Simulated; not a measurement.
# N_S in MgS (F-43m), charge 0, part 2 of 2

How does the lattice of MgS (F-43m) respond to N_S at charge 0, and which states lie at the filling edge? The model is a cell of 32 host atoms with 1 S taken out and 1 N put in.

Plane-wave PAW DFT, PBEsol; relaxation and single points of a defect supercell.

So far: The starting structure; Relaxation, PBEsol.

**3. Single point**

Level of this step: plane-wave PAW DFT, PBEsol; single point of a neutral defect supercell on the structure relaxed with PBEsol.

The relaxed structure is kept and the sampling changed to a 2×2×2 shifted mesh. This run also reports how far each state near the gap is spread, and the spin density at the nuclei.

The sampling is now a 2×2×2 shifted mesh.

Contents of q0_M1.point/input.yaml:

```yaml
crystal:
  checkpoint: "../q0_M1.relax.run"
  host: checkpoint
basis:
  ecutwfc: 420
  xc_grid: 2
hamiltonian:
  xc: pbesol
kpoints:
  mp_grid: { grid: [2, 2, 2], shift: [0.5, 0.5, 0.5] }
magnetization:
  spin_polarized: true
  initial_magnetization: 1
  spin_locking: { lock_magnetization: hard }
scf:
  occupations: { method: fermi_dirac, width: 0.01 }
  max_iter: 100
output:
  forces: true
  eigenvalues: true
  charged_corrections:
    epsilon: 4.14
    static_epsilon: 6.69
    defect_position: [0.5, 0.5, 0.25]
  eigenstates: { localisation: true }
  populations: true
  efg: {}
  band_densities: [{ bands: [v1, v1] }, { bands: [c1, c1] }]
  write_density: true
  write_potential: true
  volumetric_format: npy
checkpoint:
  read: "../q0_M1.relax.run"
  write: "../q0_M1.point.run"
  compress: false
  write_wavefunctions: false
  write_every: 100000
```

Launch:

```
$ dft run input.yaml --threads 4 --pin off --max-ram 13189MiB --backend cpu --events-out ev --progress --plain --runs-dir out
```

Numbers of over 12 decimals in the logs are rounded to 6 here.

What it wrote:

```text
[...]
crystal.checkpoint: the structure is that of <dir>, a `relax` run, at its step 6: its result, under pbesol at a charge of 0 e; 32 atoms read, 0 with a starting moment; crystal.structure_sha256 for this input is
[...]
Crystal: 32 atoms, lattice volume = 722.036 Å³
Basis set: ecut = 420 eV, 14171 PW (Γ), exchange–correlation on 144×144×144 points (8 copies of the dense FFT grid, shifted against one another)
Bands: 160, of which v1, the nominal top of the filled ones, is band 128 counted from 1 (127 counted from 0)
Symmetry: 1 space group operations
[...]
k-points: 4 of 8 (time reversal used)
[...]
Stability of the state it starts from, as read at its close in the collinear treatment: not read negative (Ritz values of 1 − χ₀K, real part plus size of imaginary part, from 0.88 to 1.1, by its mixing steps under no symmetry); [...]
Starting moments: Σ|m| = 1 μB on 32 of 32 sites; this step starts from the density that it was given
[...]
iter 1 solved again at ethr=2.90e-5 eV; its pass at ethr=3.10e-3 eV (dr2=7.40e-2 eV) is discarded
[...]
SCF iter   8: F=-44285.886097 eV  HF=-44285.886097 eV  |F-HF|=3.04e-9  |Δ(HF+E_count)|=   5.30e-8  Δρ=8.82e-7 (↑5.19e-7 ↓8.82e-7)  dr2=1.56e-8  dr2_m=8.10e-10  M=1.000 μB ∫|m|=1.104 μB  ethr=3.92e-11  ⟨swp⟩=12.6  Hψ=8235  notcnv=0
SCF 1 converged in 8 iterations: F = -44285.886097 eV  dr2 = 1.56e-8
[...]
SCF converged after 8 iterations
[...]
Magnetization: 1.0000 μB (128.0000 up, 127.0000 down)
Absolute magnetization: 1.1027 μB (∫|ρ↑−ρ↓|, with the PAW one-centre terms)
[...]
Per-site moments (μB) at R_I (Å): [(0.000739302, 1.010798), (0.000762914, 1.010928), (0.000708704, 1.010912), [... 29 left out ...]
Free energy (F): -44285.886097 eV
[...]
Internal energy: -44285.886040 eV  (E = F + TS)
E sigma→0 (E₀):  -44285.886069 eV
Entropy (-TS):   -0.000057 eV (-0.002 meV/atom)
Fermi energy:    2.975926 (↑ 4.883713, ↓ 2.975009) eV
[...]
--- Forces (eV/Å), atoms counted from 1 ---
  atom   1  Mg    -0.00291799    -0.00659128     0.00995469
  atom   2  Mg    -0.00099318    -0.00744051     0.00500545
  [... 4 atoms left out ...]
  atom   7  Mg     0.03480206    -0.07736468     0.08113442
  [... 2 atoms left out ...]
  atom  10  Mg    -0.02926540    -0.07659605    -0.07266592
  atom  11  Mg    -0.03424047     0.07655471     0.08122712
  [... 4 atoms left out ...]
  atom  16  Mg     0.03330518     0.07657133    -0.07527419
  [... 4 atoms left out ...]
  atom  21  S     -0.00422893     0.02808782    -0.01316566
  [... 1 atom left out ...]
  atom  23  S      0.00051545     0.02967402     0.01101628
  atom  24  S      0.00009833    -0.01059090    -0.02983398
  [... 2 atoms left out ...]
  atom  27  N     -0.00347862    -0.00240075    -0.00702739
  [... 1 atom left out ...]
  atom  29  S      0.00261084    -0.02523387    -0.01229368
  [... 2 atoms left out ...]
  atom  32  S      0.00454724     0.00997873     0.02700868
  max |Σ_I F_I| component: 1.40e-6 eV/Å
--- PAW observables at the nuclei: V_zz in 10²¹ V/m², potentials from the cell's mean, atoms counted from 1 ---
  [... 12 lines on atoms farther from the defect left out ...]
  atom   7  Mg V_zz =    -1.415650   η = 0.1786   by run symmetry: allowed
            electrostatic potential = -1098.290037 V   contact ρ = 7763.314141 e/Å³   contact ρ_s (e/Å³): all electrons -0.062441, valence -0.060676
  [... 4 lines on atoms farther from the defect left out ...]
  atom  10  Mg V_zz =    -1.371842   η = 0.1877   by run symmetry: allowed
[...]
atom  11  Mg V_zz =    -1.411220   η = 0.1798   by run symmetry: allowed
[...]
atom  16  Mg V_zz =    -1.375472   η = 0.1877   by run symmetry: allowed
[...]
atom  21  S  V_zz =    +2.451262   η = 0.2870   by run symmetry: allowed
[...]
atom  23  S  V_zz =    +2.372053   η = 0.2940   by run symmetry: allowed
[...]
atom  24  S  V_zz =    +2.407317   η = 0.2846   by run symmetry: allowed
[...]
atom  27  N  V_zz =    +9.610209   η = 0.0002   by run symmetry: allowed
[...]
atom  29  S  V_zz =    +2.449922   η = 0.2853   by run symmetry: allowed
[...]
atom  32  S  V_zz =    +2.415066   η = 0.2946   by run symmetry: allowed
[...]
--- Band table (eV; the first three rows and the last of 8) ---
[...]
[... further k-points left out ...]
--- Löwdin populations: 32 sites ---
  site symbol       q [e]    m [muB]
     0     Mg      8.5993    -0.0004
     1     Mg      8.5993    -0.0004
  [... 4 atoms left out ...]
     6     Mg      8.5876    -0.0071
  [... 2 atoms left out ...]
     9     Mg      8.5878    -0.0071
    10     Mg      8.5876    -0.0071
  [... 4 atoms left out ...]
    15     Mg      8.5877    -0.0071
  [... 4 atoms left out ...]
    20      S      7.2523     0.0335
  [... 1 atom left out ...]
    22      S      7.2536     0.0316
    23      S      7.2529     0.0327
  [... 2 atoms left out ...]
    26      N      6.4702     0.7167
  [... 1 atom left out ...]
    28      S      7.2523     0.0336
  [... 2 atoms left out ...]
    31      S      7.2529     0.0325
  spilling = 0.008191 (of n_electrons = 255.000000)
--- Band densities, each state counted as filled ---
  window                                       electrons  max residual (eV)  cut levels
  bands: [v1, v1]                    1.000000 + 1.000000             1.1e-4           1
  bands: [c1, c1]                    1.000000 + 1.000000             2.3e-4           0
```

Wall time 46 s (4 threads of Arm Neoverse V2, shared host); peak memory 2.5 GiB; 3 min of CPU time.

The column dr2 measures how far the density is from self-consistency, as an energy; F and HF (Harris–Foulkes) agree once it is small.

Under PBEsol at a 2×2×2 shifted mesh the largest force component on this structure is 0.08 eV/Å.

From eigenstates.tsv, first k-point; energies on the run's zero. The participation number counts the atoms that a state is spread over, of 32; bands count from 0.

| spin | band | energy (eV) | occupation | participation | largest share on | share |
| --- | --- | --- | --- | --- | --- | --- |
| down | 121 | 2.872 | 1.00 | 17.3 | S25 | 0.09 |
| down | 122 | 2.872 | 1.00 | 16.1 | S26 | 0.10 |
| down | 123 | 2.876 | 1.00 | 18.1 | S17 | 0.08 |
| down | 124 | 2.886 | 1.00 | 17.8 | N27 | 0.12 |
| down | 125 | 2.886 | 1.00 | 17.7 | N27 | 0.13 |
| down | 126 | 2.902 | 1.00 | 15.9 | S19 | 0.12 |
| down | 127 | 3.141 | 0.00 | 3.6 | N27 | 0.52 |
| down | 128 | 7.327 | 0.00 | 18.1 | N27 | 0.10 |
| down | 129 | 7.733 | 0.00 | 21.3 | S19 | 0.09 |
| down | 130 | 7.733 | 0.00 | 21.3 | S17 | 0.09 |
| down | 131 | 7.806 | 0.00 | 22.7 | S25 | 0.09 |
| up | 122 | 2.777 | 1.00 | 16.8 | N27 | 0.12 |
| up | 123 | 2.859 | 1.00 | 17.7 | S25 | 0.13 |
| up | 124 | 2.864 | 1.00 | 18.1 | S19 | 0.08 |
| up | 125 | 2.867 | 1.00 | 17.6 | S25 | 0.10 |
| up | 126 | 2.867 | 1.00 | 17.6 | S25 | 0.10 |
| up | 127 | 2.889 | 1.00 | 15.7 | S19 | 0.13 |
| up | 128 | 7.271 | 0.00 | 17.6 | N27 | 0.10 |
| up | 129 | 7.723 | 0.00 | 21.6 | S19 | 0.09 |
| up | 130 | 7.723 | 0.00 | 21.6 | S17 | 0.09 |
| up | 131 | 7.780 | 0.00 | 23.6 | S25 | 0.08 |
| up | 132 | 7.937 | 0.00 | 23.7 | S17 | 0.07 |

Under PBEsol at the first k-point of a 2×2×2 shifted mesh, the highest filled state is spin down, spread over 16 of 32 atoms, and the lowest empty one, 0.24 eV above it, is spin down, spread over 4 of 32 atoms.

Löwdin populations of the atoms near the centre, and their excess over far atoms of the same element, which can also hold differences between inequivalent host sites (the log counts sites from 0):

| atom | distance from the centre (Å) | electrons | excess |
| --- | --- | --- | --- |
| N27 | 0.01 | 6.470 | - |
| Mg7 | 2.11 | 8.588 | -0.011 |
| Mg16 | 2.12 | 8.588 | -0.011 |
| Mg10 | 2.12 | 8.588 | -0.011 |
| Mg11 | 2.13 | 8.588 | -0.011 |
| S23 | 3.88 | 7.254 | -0.015 |
| S24 | 3.88 | 7.253 | -0.016 |
| S32 | 3.88 | 7.253 | -0.016 |

The largest moments in the atoms' spheres: N27 0.51, S29 0.02, S21 0.02, S22 0.02, S24 0.02, S32 0.02 μB.

Contact couplings A = (2/3) μ0 ge μB gN μN ρs / (2S h), for each element's most abundant magnetic isotope:

| atom | isotope | distance from the centre (Å) | contact spin density (e/Å³) | A (MHz) |
| --- | --- | --- | --- | --- |
| N27 | 14N | 0.01 | 0.173 | 8.3 |
| Mg7 | 25Mg | 2.11 | -0.0624 | 2.5 |
| Mg11 | 25Mg | 2.13 | -0.0621 | 2.5 |
| Mg10 | 25Mg | 2.12 | -0.0591 | 2.4 |
| Mg16 | 25Mg | 2.12 | -0.0590 | 2.4 |
| S26 | 33S | 4.00 | -0.00894 | -0.5 |
| S20 | 33S | 4.01 | -0.00891 | -0.5 |
| S28 | 33S | 4.01 | -0.00877 | -0.4 |
| S18 | 33S | 4.00 | -0.00874 | -0.4 |
| S29 | 33S | 3.88 | 0.00761 | 0.4 |

Spin density in the ac plane at fractional y = 0.500, through the centre, with atoms of Mg and S and N within 0.45 Å of it.

Ten even steps from '_' (0.00 e/Å³) to '@' (0.43 e/Å³), each cell a mean:
```
______________________________________________________
______________________________________________________
______________________________________________________
______________________________________________________
______________________________________________________
______________________________________________________
______________________________________________________
______________________________________________________
______________________________________________________
______________________________________________________
______________________________________________________
______________________________________________________
______________________________________________________
______________________________________________________
______________________________________________________
__________________________..__________________________
______________________..--++::________________________
______________________..**@@**::______________________
______________________..::**%%::______________________
__________________________::::..______________________
______________________________________________________
______________________________________________________
______________________________________________________
______________________________________________________
```
Columns run along a (9.8 Å), rows up along c (9.8 Å). Atoms in or near the plane, at fractional coordinates: Mg at (0.01, 0.50), Mg at (0.28, 0.24), Mg at (0.50, 0.04), Mg at (0.75, 0.75), S at (0.00, 0.75), S at (0.25, 0.49), N at (0.50, 0.25), S at (0.74, 0.01).

Electrostatic potential energy in the ac plane at fractional y = 0.500, through the centre, with atoms of Mg and S and N within 0.45 Å of it. With pseudopotentials it is smooth inside the atoms' cores, unlike the true potential.

Values in eV, 13 rows by 16 columns, each cell a mean:
```
  9   9   8   8   8   6  -1 -15  -7   4  -5 -26 -19   3   8   9
  3   5   8   8   9   8   7   6   7   8   6   1   0   3   6   7
-27 -12   7   9   9   9   9   8   8   8   3 -21 -40 -10   2 -17
-28  -5   8   9   9   9   8   8   8   6  -3 -38 -37  -3  -3 -30
 -1   4   7   8   7   7   8   8   8   7   3  -1   2   6   4  -4
-24  -8   4  -4 -18  -8   7   9   9   9   8   7   8   8   5  -6
-49 -12  -1 -28 -28 -15   7   9   9   8   8   7   8   7   0 -38
 -9   4   2 -15 -12   3   7   8   8   8   7   7   8   7   2 -12
  7   8   7   4  -5  -6   3   5  -3   5   7   8   9   8   7   6
  8   8   5 -13 -48 -35  -1 -29 -46  -2   8   9   9   9   8   8
  8   8   4 -12 -28  -7   4 -12 -10   5   8   9   8   8   8   8
  9   9   7   4   4   6   5  -7 -19  -4   5   1  -6   2   7   8
  9   9   8   8   7   6  -4 -43 -47  -7  -3 -26 -30 -10   8   9
```
Columns run along a (9.8 Å; values clipped at the 3rd and 97th percentile), rows up along c (9.8 Å). Atoms in or near the plane, at fractional coordinates: Mg at (0.01, 0.50), Mg at (0.28, 0.24), Mg at (0.50, 0.04), Mg at (0.75, 0.75), S at (0.00, 0.75), S at (0.25, 0.49), N at (0.50, 0.25), S at (0.74, 0.01).

Valence density in the ac plane at fractional y = 0.500, through the centre, with atoms of Mg and S and N within 0.45 Å of it. It is the smooth field of the valence electrons, not physical close to the nuclei.

Ten steps, logarithmic in the rise over the least value, from '_' (0 e/Å³) to '@' (23 e/Å³), each cell a mean:
```
______________________..==++::__..::--------::..______
________________________________..::------::..________
......____________________________..::::::..__________
::::::..____________________________......::..____..::
------::____________________________..==##**--....::--
..----..____________________________--%%@@%%--..::----
----::..____________________________--##%%++....::----
--::..______________________________..----..__..::----
::..__________......____________________________..::::
....______..::::::::..____________________________....
****::....::--------..____________________________..--
@@%%--..::----::----..____________________________--##
@@**....::--::::--::..____________________________==%%
==..__..::--------..______________________________::==
______....::::::....__________..______________________
__________........______..::::::..____________________
____________..==++--....--==++==::..__________________
____________++@@@@++..::==++++==::____________________
__________..**@@%%--..--++++++--..____________________
__________..--++--....::--==--..______________________
______________________..::::....________........______
________________________::==++::____..::----::..______
______________________..**@@%%==....::--------::______
______________________::##@@##::..::----..----..______
```
Columns run along a (9.8 Å), rows up along c (9.8 Å). Atoms in or near the plane, at fractional coordinates: Mg at (0.01, 0.50), Mg at (0.28, 0.24), Mg at (0.50, 0.04), Mg at (0.75, 0.75), S at (0.00, 0.75), S at (0.25, 0.49), N at (0.50, 0.25), S at (0.74, 0.01).

**4. A series in k-mesh**

Contents of q0_M1.s0/input.yaml:

```yaml
crystal:
  checkpoint: "../q0_M1.relax.run"
  host: checkpoint
basis:
  ecutwfc: 420
  xc_grid: 2
hamiltonian:
  xc: pbesol
kpoints:
  mp_grid: { grid: [1, 1, 1] }
magnetization:
  spin_polarized: true
  initial_magnetization: 1
  spin_locking: { lock_magnetization: hard }
scf:
  occupations: { method: fixed }
  max_iter: 100
output:
  forces: true
  eigenvalues: true
  charged_corrections:
    epsilon: 4.14
    static_epsilon: 6.69
    defect_position: [0.5, 0.5, 0.25]
checkpoint:
  read: "../q0_M1.relax.run"
  write: "../q0_M1.s0.run"
  compress: false
  write_wavefunctions: false
  write_every: 100000
```

Single points on the same structure, on Arm Neoverse V2, shared host:

| setting | threads | energy less the last (eV) | largest force (eV/Å) | SCF cycles | time | peak memory (GiB) |
| --- | --- | --- | --- | --- | --- | --- |
| 1x1x1 Gamma | 4 | 0.7354 | 0.009 | 2 | 2.7 s | 1.0 |
| 1x1x1 quarter point | 4 | 0.2170 | 0.051 | 8 | 12 s | 1.5 |
| 1x1x1 zone corner | 4 | -0.2553 | 0.142 | 8 | 7.1 s | 1.4 |
| 2x2x2 Gamma | 4 | -0.0008 | 0.022 | 10 | 40 s | 3.1 |
| 3x3x3 Gamma | 4 | 0.0000 | 0.030 | 10 | 2.4 min | 3.7 |

From the caveats of place-levels on the PBEsol run of this state at a 2×2×2 shifted mesh, each cut to its opening words:

- charge 0 (1 μB): its alignment with the host at atomic sites is doubtful: the cell is too small to show whether the defect's potential has decayed: take a larger one

**5. Results**

| Item | Value |
| --- | --- |
| charge | 0 |
| total moment | 1.00 μB, locked in the input |
| energy gained in the first finished relaxation of this state as set up | 1.91 eV, from the randomly displaced start |
| largest displacement from the ideal sites | 0.35 Å |
| neighbours of N27 | Mg 2.12, Mg 2.12, Mg 2.12, Mg 2.12, S 3.88, S 3.88, S 3.88, S 3.88, S 3.89, S 3.89, S 3.89, S 3.89 Å |
| move of N27 off its site | 0.00 Å |
| highest filled state at the first k-point | spin down, spread over 16 of 32 atoms |
| lowest empty state at the first k-point | 0.24 eV above it, spin down, spread over 4 of 32 atoms |
| largest moment in an atom's sphere | 0.51 μB on N27 |
| largest contact hyperfine coupling | 8.3 MHz (14N, N27) |

In words: At charge 0 the cell relaxes by 1.91 eV from its start (a figure that depends in part on that start) in its first finished relaxation; after the last one (PBEsol) atoms stand up to 0.35 Å from the ideal sites; at the first k-point the highest filled state is spread over 16 of 32 atoms and the lowest empty one lies 0.24 eV above it. place-levels (PBEsol) holds charge 0 at 1 μB, and puts (0/−1) at 0.51 eV above the valence top, with a gap of 3.32 eV. The energy fell by 1.906 eV from the randomly displaced start; against the sites as typed, Mg16 ends farthest off, by 0.35 Å, once the mean shift is taken out. Keep in mind: PBEsol makes the gap too small and tends to spread out bound carriers.

[Logs are printed without paths, hosts, clocks, repeated set-up lines and the standing remarks that a program may print on its own settings, such as how far it seeks lower states.]

[Hosts, paths, dates, database ids (printed as entryN), source tags and the programs' standing remarks are cut or masked in the printed files.]

[A defect's name tells the site on which it was built; relaxed atoms can leave that site.]

[For some hosts the program warned that the k-mesh of the response run may be too coarse for force constants and the static dielectric constant; such warnings are not shown here.]
